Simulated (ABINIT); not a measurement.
A series of runs on InP (F-43m).

```
In P
1.0
     0.00000    2.93435    2.93435
     2.93435    0.00000    2.93435
     2.93435    2.93435    0.00000
In P
1 1
Direct
  0.00000 0.00000 0.00000
  0.25000 0.25000 0.25000
```

The cell and positions come from the Crystallography Open Database and are kept as given unless a step says otherwise.

One G0W0 run on PBE (4×4×4 mesh, 187 bands, screening to 179.6 eV, Godby-Needs plasmon pole) corrected all points of the mesh. The rows give the highest filled level at some of them and its correction, each set counted from its own valence top. Program: ABINIT 10.8.3.

```
               k point  PBE level (eV)  correction (eV)
(-0.250, 0.500, 0.250)          -2.893           -0.113
 (0.500, 0.500, 0.000)          -2.307           -0.104
 (0.500, 0.250, 0.000)          -1.729           -0.072
 (0.250, 0.250, 0.000)          -1.401           -0.049
 (0.250, 0.000, 0.000)         -0.5535           -0.015
                     Γ               0            0.000
```

Fit the values against the PBE level by a straight line and predict the withheld point, (-0.250, 0.250, 0.000) (PBE level = -1.02). How good is the prediction?

Least squares: the means are x = -1.481 and y = -0.059 eV; Σ(x − x̄)(y − ȳ) = 0.2449 and Σ(x − x̄)² = 5.798, so the slope is 0.04223.

correction: 0.004 +0.0422 x eV, with an r.m.s. residual of 0.006 eV. It predicts -0.039 eV; the run gave -0.036 eV, a miss of +0.003 eV, 3 % of the range of the series. The prediction is good.

A rigid shift has slope zero. Here the highest filled band is stretched by 4.2 %, and over these points the correction spans 0.11 eV.

Limits: not at the basis limit; mesh may overstate the screening; no spin-orbit coupling; coarse k mesh.

Wall times in the study that this comes from, which may hold more runs than are used here (ABINIT, PBE, InP, 2 atoms, cutoff 33 Ha), all on 4 MPI ranks of Arm Neoverse V2, shared host:

| run | k-mesh | bands | screening cutoff | frequencies | wall time |
| --- | --- | --- | --- | --- | --- |
| SCF | 6×6×6 | – | – | – | 11 s |
| states at fixed density | 4×4×4 | 195 | – | – | 39 s |
| screening | 4×4×4 | 187 | 6.6 Ha | plasmon pole | 49 s |
| G0W0 self-energy | 4×4×4 | 187 | 6.6 Ha | plasmon pole | 5.1 min |

Each time is that of one step. Some steps read the files of earlier runs, which need not all be listed here.

[Paths, hosts, dates, memory and timing lines, banners, echoed tables and standing remarks are left out of the program output.]

[Logs are printed without paths, hosts, clocks, repeated set-up lines and the standing remarks that a program may print on its own settings, such as how far it seeks lower states.]

[Runs of the session that timed out or met a known fault of the program may be left out.]

[Hosts, paths, dates, database ids (printed as entryN), source tags and the programs' standing remarks are cut or masked in the printed files.]

[G0W0 gaps are taken among the corrected bands and points alone; a level outside them can change the order at an edge.]

[Where the unnamed code stands beside ABINIT at settings called matched, ABINIT's density can come from a denser mesh and the files from another edition; pairs whose starting gaps differed by over 0.03 eV were left out, so agreement reads better than it is.]
